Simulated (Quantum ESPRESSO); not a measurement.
## Band extrema and thermoelectric coefficients of KI

Aim: where do the bands of KI have their extrema, how heavy are electrons and holes, and what Seebeck coefficient follows?

Main program and level: Quantum ESPRESSO 7.5; DFT LDA, scalar-relativistic, plane waves, PseudoDojo norm-conserving pseudopotentials.

## (1) Starting point

Symmetry: Pm-3m, No. 221, cubic system. The conventional cell has a = 4.291 Å, b = 4.291 Å, c = 4.291 Å, α = 90.00°, β = 90.00°, γ = 90.00°. K has 8 I at 3.72 Å nearest. I has 8 K at 3.72 Å nearest. Farther neighbours and most contacts between anions are not listed.

## (2) A first look on a coarse mesh

A coarse mesh with broad smearing shows cheaply whether there is a gap and how far the cell is from rest. The later settings follow from it.

Contents of probe.in:

```
&control
   calculation = 'scf'
   prefix = 'x'
   outdir = './tmp'
   pseudo_dir = './pseudo'
   tprnfor = .true.
   tstress = .true.
   verbosity = 'high'
/
&system
   ibrav = 0
   nat = 2
   ntyp = 2
   ecutwfc = 72.0
   occupations = 'smearing'
   smearing = 'gaussian'
   degauss = 0.01
/
&electrons
   conv_thr = 1.0d-07
   mixing_beta = 0.7
   electron_maxstep = 100
/
ATOMIC_SPECIES
 K      39.0983  K.upf
 I     126.9045  I.upf
CELL_PARAMETERS angstrom
     4.291197000    0.000000000    0.000000000
     0.000000000    4.291197000    0.000000000
     0.000000000    0.000000000    4.291197000
ATOMIC_POSITIONS crystal
 K      0.000000000   0.000000000   0.000000000
 I      0.500000000   0.500000000   0.500000000
K_POINTS automatic
 4 4 4 0 0 0
```

On the command line:

```sh
$ OMP_NUM_THREADS=1 mpirun -n 4 pw.x -nk 4 -in probe.in > probe.out
```

Output:

```text
Program PWSCF v.7.5

     This program is part of the open-source Quantum ESPRESSO suite
     for quantum simulation of materials; please cite
         "P. Giannozzi et al., J. Phys.:Condens. Matter 21 395502 (2009);
         "P. Giannozzi et al., J. Phys.:Condens. Matter 29 465901 (2017);
         "P. Giannozzi et al., J. Chem. Phys. 152 154105 (2020);
     in publications or presentations arising from this work. More details at

     Message from routine setup:
     using ibrav=0 with symmetry is DISCOURAGED, use correct ibrav instead

     G-vector sticks info
     --------------------
     sticks:   dense  smooth     PW     G-vecs:    dense   smooth      PW
     Sum        1489    1489    437                43819    43819    6931

     Using Slab Decomposition

     bravais-lattice index     =            0
     lattice parameter (alat)  =       8.1092  a.u.
     unit-cell volume          =     533.2513 (a.u.)^3
     number of atoms/cell      =            2
     number of atomic types    =            2
     number of electrons       =        16.00
     number of Kohn-Sham states=           12
     kinetic-energy cutoff     =      72.0000  Ry
     charge density cutoff     =     288.0000  Ry
     scf convergence threshold =      1.0E-07
     mixing beta               =       0.7000
     number of iterations used =            8  plain     mixing
     Exchange-correlation= SLA  PW   NOGX NOGC
                           (   1   4   0   0   0   0   0)

     celldm(1)=   8.109187  celldm(2)=   0.000000  celldm(3)=   0.000000
     celldm(4)=   0.000000  celldm(5)=   0.000000  celldm(6)=   0.000000

     crystal axes: (cart. coord. in units of alat)
               a(1) = (   1.000000   0.000000   0.000000 )
               a(2) = (   0.000000   1.000000   0.000000 )
               a(3) = (   0.000000   0.000000   1.000000 )

     reciprocal axes: (cart. coord. in units 2 pi/alat)
               b(1) = (  1.000000  0.000000  0.000000 )
               b(2) = (  0.000000  1.000000  0.000000 )
               b(3) = (  0.000000  0.000000  1.000000 )

     PseudoPot. # 1 for K  read from file:
     ./pseudo/K.upf
     Pseudo is Norm-conserving + core correction, Zval =  9.0
     Using radial grid of 2170 points,  6 beta functions with:
                l(1) =   0
                l(2) =   0
                l(3) =   1
                l(4) =   1
                l(5) =   2
                l(6) =   2

     PseudoPot. # 2 for I  read from file:
     ./pseudo/I.upf
     Pseudo is Norm-conserving + core correction, Zval =  7.0
     Using radial grid of 1182 points,  6 beta functions with:
                l(1) =   0
                l(2) =   0
                l(3) =   1
                l(4) =   1
                l(5) =   2
                l(6) =   2

     atomic species   valence    mass     pseudopotential
     K                 9.00    39.09830     K ( 1.00)
     I                 7.00   126.90450     I ( 1.00)

     48 Sym. Ops., with inversion, found

                                    s                        frac. trans.

      isym =  1     identity

 cryst.   s( 1) = (     1          0          0      )
                  (     0          1          0      )
                  (     0          0          1      )

 cart.    s( 1) = (  1.0000000  0.0000000  0.0000000 )
                  (  0.0000000  1.0000000  0.0000000 )
                  (  0.0000000  0.0000000  1.0000000 )

      isym =  2     180 deg rotation - cart. axis [0,0,1]

 cryst.   s( 2) = (    -1          0          0      )
                  (     0         -1          0      )
                  (     0          0          1      )

 cart.    s( 2) = ( -1.0000000  0.0000000  0.0000000 )
                  (  0.0000000 -1.0000000  0.0000000 )
                  (  0.0000000  0.0000000  1.0000000 )

      isym =  3     180 deg rotation - cart. axis [0,1,0]

 cryst.   s( 3) = (    -1          0          0      )
                  (     0          1          0      )
                  (     0          0         -1      )

 cart.    s( 3) = ( -1.0000000  0.0000000  0.0000000 )
                  (  0.0000000  1.0000000  0.0000000 )
                  (  0.0000000  0.0000000 -1.0000000 )

      isym =  4     180 deg rotation - cart. axis [1,0,0]

 cryst.   s( 4) = (     1          0          0      )
                  (     0         -1          0      )
                  (     0          0         -1      )

 cart.    s( 4) = (  1.0000000  0.0000000  0.0000000 )
                  (  0.0000000 -1.0000000  0.0000000 )
                  (  0.0000000  0.0000000 -1.0000000 )

      isym =  5     180 deg rotation - cart. axis [1,1,0]

 cryst.   s( 5) = (     0          1          0      )
[...]
cart.    s( 5) = (  0.0000000  1.0000000  0.0000000 )
[...]
isym =  6     180 deg rotation - cart. axis [1,-1,0]

 cryst.   s( 6) = (     0         -1          0      )
[...]
cart.    s( 6) = (  0.0000000 -1.0000000  0.0000000 )
[...]
isym =  7      90 deg rotation - cart. axis [0,0,-1]

 cryst.   s( 7) = (     0         -1          0      )
[...]
cart.    s( 7) = (  0.0000000  1.0000000  0.0000000 )
[...]
isym =  8      90 deg rotation - cart. axis [0,0,1]

 cryst.   s( 8) = (     0          1          0      )
[...]
cart.    s( 8) = (  0.0000000 -1.0000000  0.0000000 )
[...]
isym =  9     180 deg rotation - cart. axis [1,0,1]

 cryst.   s( 9) = (     0          0          1      )
[...]
cart.    s( 9) = (  0.0000000  0.0000000  1.0000000 )
[...]
isym = 10     180 deg rotation - cart. axis [-1,0,1]

 cryst.   s(10) = (     0          0         -1      )
[...]
cart.    s(10) = (  0.0000000  0.0000000 -1.0000000 )
[...]
isym = 11      90 deg rotation - cart. axis [0,1,0]

 cryst.   s(11) = (     0          0         -1      )
[...]
cart.    s(11) = (  0.0000000  0.0000000  1.0000000 )
[...]
isym = 12      90 deg rotation - cart. axis [0,-1,0]

 cryst.   s(12) = (     0          0          1      )
[...]
cart.    s(12) = (  0.0000000  0.0000000 -1.0000000 )
[...]
isym = 13     180 deg rotation - cart. axis [0,1,1]

 cryst.   s(13) = (    -1          0          0      )
[...]
cart.    s(13) = ( -1.0000000  0.0000000  0.0000000 )
[...]
------------------
     ethr =  1.09E-09,  avg # of iterations =  3.3

     End of self-consistent calculation

          k = 0.0000 0.0000 0.0000 (  5449 PWs)   bands (ev):

   -26.4385 -10.0835 -10.0835 -10.0835  -8.6549   2.2489   2.2489   2.2489
     5.5946   7.1725   7.1725  10.8481

     occupation numbers
     1.0000   1.0000   1.0000   1.0000   1.0000   1.0000   1.0000   1.0000
     0.0000   0.0000   0.0000   0.0000

          k = 0.0000 0.0000 0.2500 (  5490 PWs)   bands (ev):

   -26.4359 -10.1821 -10.0773 -10.0773  -8.4933   1.0622   2.2847   2.2847
     6.6779   7.6162   8.5013  10.7206

     occupation numbers
     1.0000   1.0000   1.0000   1.0000   1.0000   1.0000   1.0000   1.0000
     0.0000   0.0000   0.0000   0.0000

          k = 0.0000 0.0000-0.5000 (  5478 PWs)   bands (ev):

   -26.4334 -10.2692 -10.0711 -10.0711  -8.3359   0.2596   2.3206   2.3206
     7.8203   8.5575   9.3821   9.5772

     occupation numbers
     1.0000   1.0000   1.0000   1.0000   1.0000   1.0000   1.0000   1.0000
     0.0000   0.0000   0.0000   0.0000

          k = 0.0000 0.2500 0.2500 (  5489 PWs)   bands (ev):

   -26.4334 -10.1753 -10.1284 -10.0719  -8.4089   1.1194   1.4305   2.3711
     7.3706   7.8939   9.1011   9.9150

     occupation numbers
     1.0000   1.0000   1.0000   1.0000   1.0000   1.0000   1.0000   1.0000
     0.0000   0.0000   0.0000   0.0000

          k = 0.0000 0.2500-0.5000 (  5492 PWs)   bands (ev):

   -26.4309 -10.2219 -10.1228 -10.0665  -8.3235   0.5425   1.4991   2.4620
     7.3375   8.1509   9.6469   9.7878

     occupation numbers
     1.0000   1.0000   1.0000   1.0000   1.0000   1.0000   1.0000   1.0000
     0.0000   0.0000   0.0000   0.0000

          k = 0.0000-0.5000-0.5000 (  5472 PWs)   bands (ev):

   -26.4285 -10.1735 -10.1735 -10.0619  -8.3105   0.8744   0.8744   2.6180
     6.2720   8.1012   9.2544   9.2545

     occupation numbers
     1.0000   1.0000   1.0000   1.0000   1.0000   1.0000   1.0000   1.0000
     0.0000   0.0000   0.0000   0.0000

          k = 0.2500 0.2500 0.2500 (  5497 PWs)   bands (ev):

   -26.4310 -10.1595 -10.1204 -10.1204  -8.3441   1.2924   1.4769   1.4769
     8.1139   8.5652   8.5652   9.3903

     occupation numbers
     1.0000   1.0000   1.0000   1.0000   1.0000   1.0000   1.0000   1.0000
     0.0000   0.0000   0.0000   0.0000

          k = 0.2500 0.2500-0.5000 (  5528 PWs)   bands (ev):

   -26.4286 -10.1926 -10.1184 -10.1123  -8.2768   0.7139   1.5248   1.6144
     7.5840   8.1487   9.0441   9.6215

     occupation numbers
     1.0000   1.0000   1.0000   1.0000   1.0000   1.0000   1.0000   1.0000
     0.0000   0.0000   0.0000   0.0000

          k = 0.2500-0.5000-0.5000 (  5512 PWs)   bands (ev):

   -26.4262 -10.1634 -10.1634 -10.1079  -8.2273   0.8995   0.8995   1.6437
     6.9689   8.5344   8.5344   9.8184

     occupation numbers
     1.0000   1.0000   1.0000   1.0000   1.0000   1.0000   1.0000   1.0000
     0.0000   0.0000   0.0000   0.0000

          k =-0.5000-0.5000-0.5000 (  5520 PWs)   bands (ev):

   -26.4238 -10.1533 -10.1533 -10.1533  -8.1397   0.9249   0.9249   0.9249
     8.0307   8.0307   8.0307  11.4966

     occupation numbers
     1.0000   1.0000   1.0000   1.0000   1.0000   1.0000   1.0000   1.0000
     0.0000   0.0000   0.0000   0.0000

     the Fermi energy is     3.9636 ev

!    total energy              =     -86.08097623 Ry
     estimated scf accuracy    <       0.00000004 Ry
     smearing contrib. (-TS)   =      -0.00000000 Ry
     internal energy E=F+TS    =     -86.08097623 Ry

     The total energy is F=E-TS. E is the sum of the following terms:
     one-electron contribution =     -24.71233109 Ry
     hartree contribution      =      16.98550714 Ry
     xc contribution           =     -20.40844205 Ry
     ewald contribution        =     -57.94571023 Ry

     convergence has been achieved in   6 iterations

     Forces acting on atoms (cartesian axes, Ry/au):

     atom    1 type  1   force =     0.00000000    0.00000000    0.00000000
     atom    2 type  2   force =     0.00000000    0.00000000    0.00000000
     The non-local contrib.  to forces
     atom    1 type  1   force =     0.00000000    0.00000000    0.00000000
     atom    2 type  2   force =     0.00000000    0.00000000    0.00000000
     The ionic contribution  to forces
     atom    1 type  1   force =    -0.00000000   -0.00000000   -0.00000000
     atom    2 type  2   force =     0.00000000    0.00000000    0.00000000
     The local contribution  to forces
     atom    1 type  1   force =     0.00000000    0.00000000    0.00000000
     atom    2 type  2   force =     0.00000000    0.00000000    0.00000000
     The core correction contribution to forces
     atom    1 type  1   force =     0.00000000    0.00000000   -0.00000000
     atom    2 type  2   force =     0.00000000    0.00000000   -0.00000000
     The Hubbard contrib.    to forces
     atom    1 type  1   force =     0.00000000    0.00000000    0.00000000
     atom    2 type  2   force =     0.00000000    0.00000000    0.00000000
     The SCF correction term to forces
     atom    1 type  1   force =     0.00000000    0.00000000   -0.00000000
     atom    2 type  2   force =     0.00000000    0.00000000   -0.00000000

     Total force =     0.000000     Total SCF correction =     0.000000

     Computing stress (Cartesian axis) and pressure

          total   stress  (Ry/bohr**3)                   (kbar)     P=      -16.45
  -0.00011185   0.00000000   0.00000000          -16.45        0.00        0.00
   0.00000000  -0.00011185   0.00000000            0.00      -16.45        0.00
   0.00000000   0.00000000  -0.00011185            0.00        0.00      -16.45

     kinetic stress (kbar)   4933.32      0.00      0.00
                                0.00   4933.32      0.00
                                0.00      0.00   4933.32

     local   stress (kbar)  -4380.04     -0.00     -0.00
                               -0.00  -4380.04      0.00
                               -0.00      0.00  -4380.04

     nonloc. stress (kbar)   4688.20      0.00      0.00
                                0.00   4688.20      0.00
                                0.00      0.00   4688.20

     hartree stress (kbar)   1561.90      0.00      0.00
                                0.00   1561.90     -0.00
                                0.00     -0.00   1561.90

     exc-cor stress (kbar)    613.73      0.00      0.00
                                0.00    613.73      0.00
                                0.00      0.00    613.73

     corecor stress (kbar)  -2105.18     -0.00      0.00
                               -0.00  -2105.18     -0.00
                                0.00     -0.00  -2105.18

     ewald   stress (kbar)  -5328.39      0.00      0.00
                                0.00  -5328.39      0.00
                                0.00      0.00  -5328.39

     hubbard stress (kbar)      0.00      0.00      0.00
                                0.00      0.00      0.00
                                0.00      0.00      0.00

     DFT-D   stress (kbar)      0.00      0.00      0.00
[...]
XDM     stress (kbar)      0.00      0.00      0.00
[...]
dft-nl  stress (kbar)      0.00      0.00      0.00
                                0.00      0.00      0.00
                                0.00      0.00      0.00

     TS-vdW  stress (kbar)      0.00      0.00      0.00
                                0.00      0.00      0.00
                                0.00      0.00      0.00

     MDB     stress (kbar)      0.00      0.00      0.00
                                0.00      0.00      0.00
                                0.00      0.00      0.00

     3D-RISM stress (kbar)      0.00      0.00      0.00
                                0.00      0.00      0.00
                                0.00      0.00      0.00

     Writing all to output data dir ./tmp/x.save/ :
     XML data file, charge density, pseudopotentials, collected wavefunctions

   JOB DONE.
```

Wall time 3.6 s (4 MPI ranks of Arm Neoverse V1, shared host); peak memory 0.08 GiB.

A gap read on the k-mesh alone can miss the band edges.

This step gave:

- free energy: -1171.1913 eV
- energy per atom: -585.5957 eV
- volume per atom: 39.51 Å³
- pressure: -1.645 GPa
- gap on the ground-state mesh: 2.977 eV

The cell starts stretched (-1.6 GPa), and the mesh shows a gap of 2.98 eV.

[end of part 1 of 5]

[Launcher and loader lines and one remark on files are left out of these logs.]

[Logs are printed without paths, hosts, clocks, repeated set-up lines and the standing remarks that a program may print on its own settings, such as how far it seeks lower states.]

[Hosts, paths, dates, database ids (printed as entryN), source tags and the programs' standing remarks are cut or masked in the printed files.]
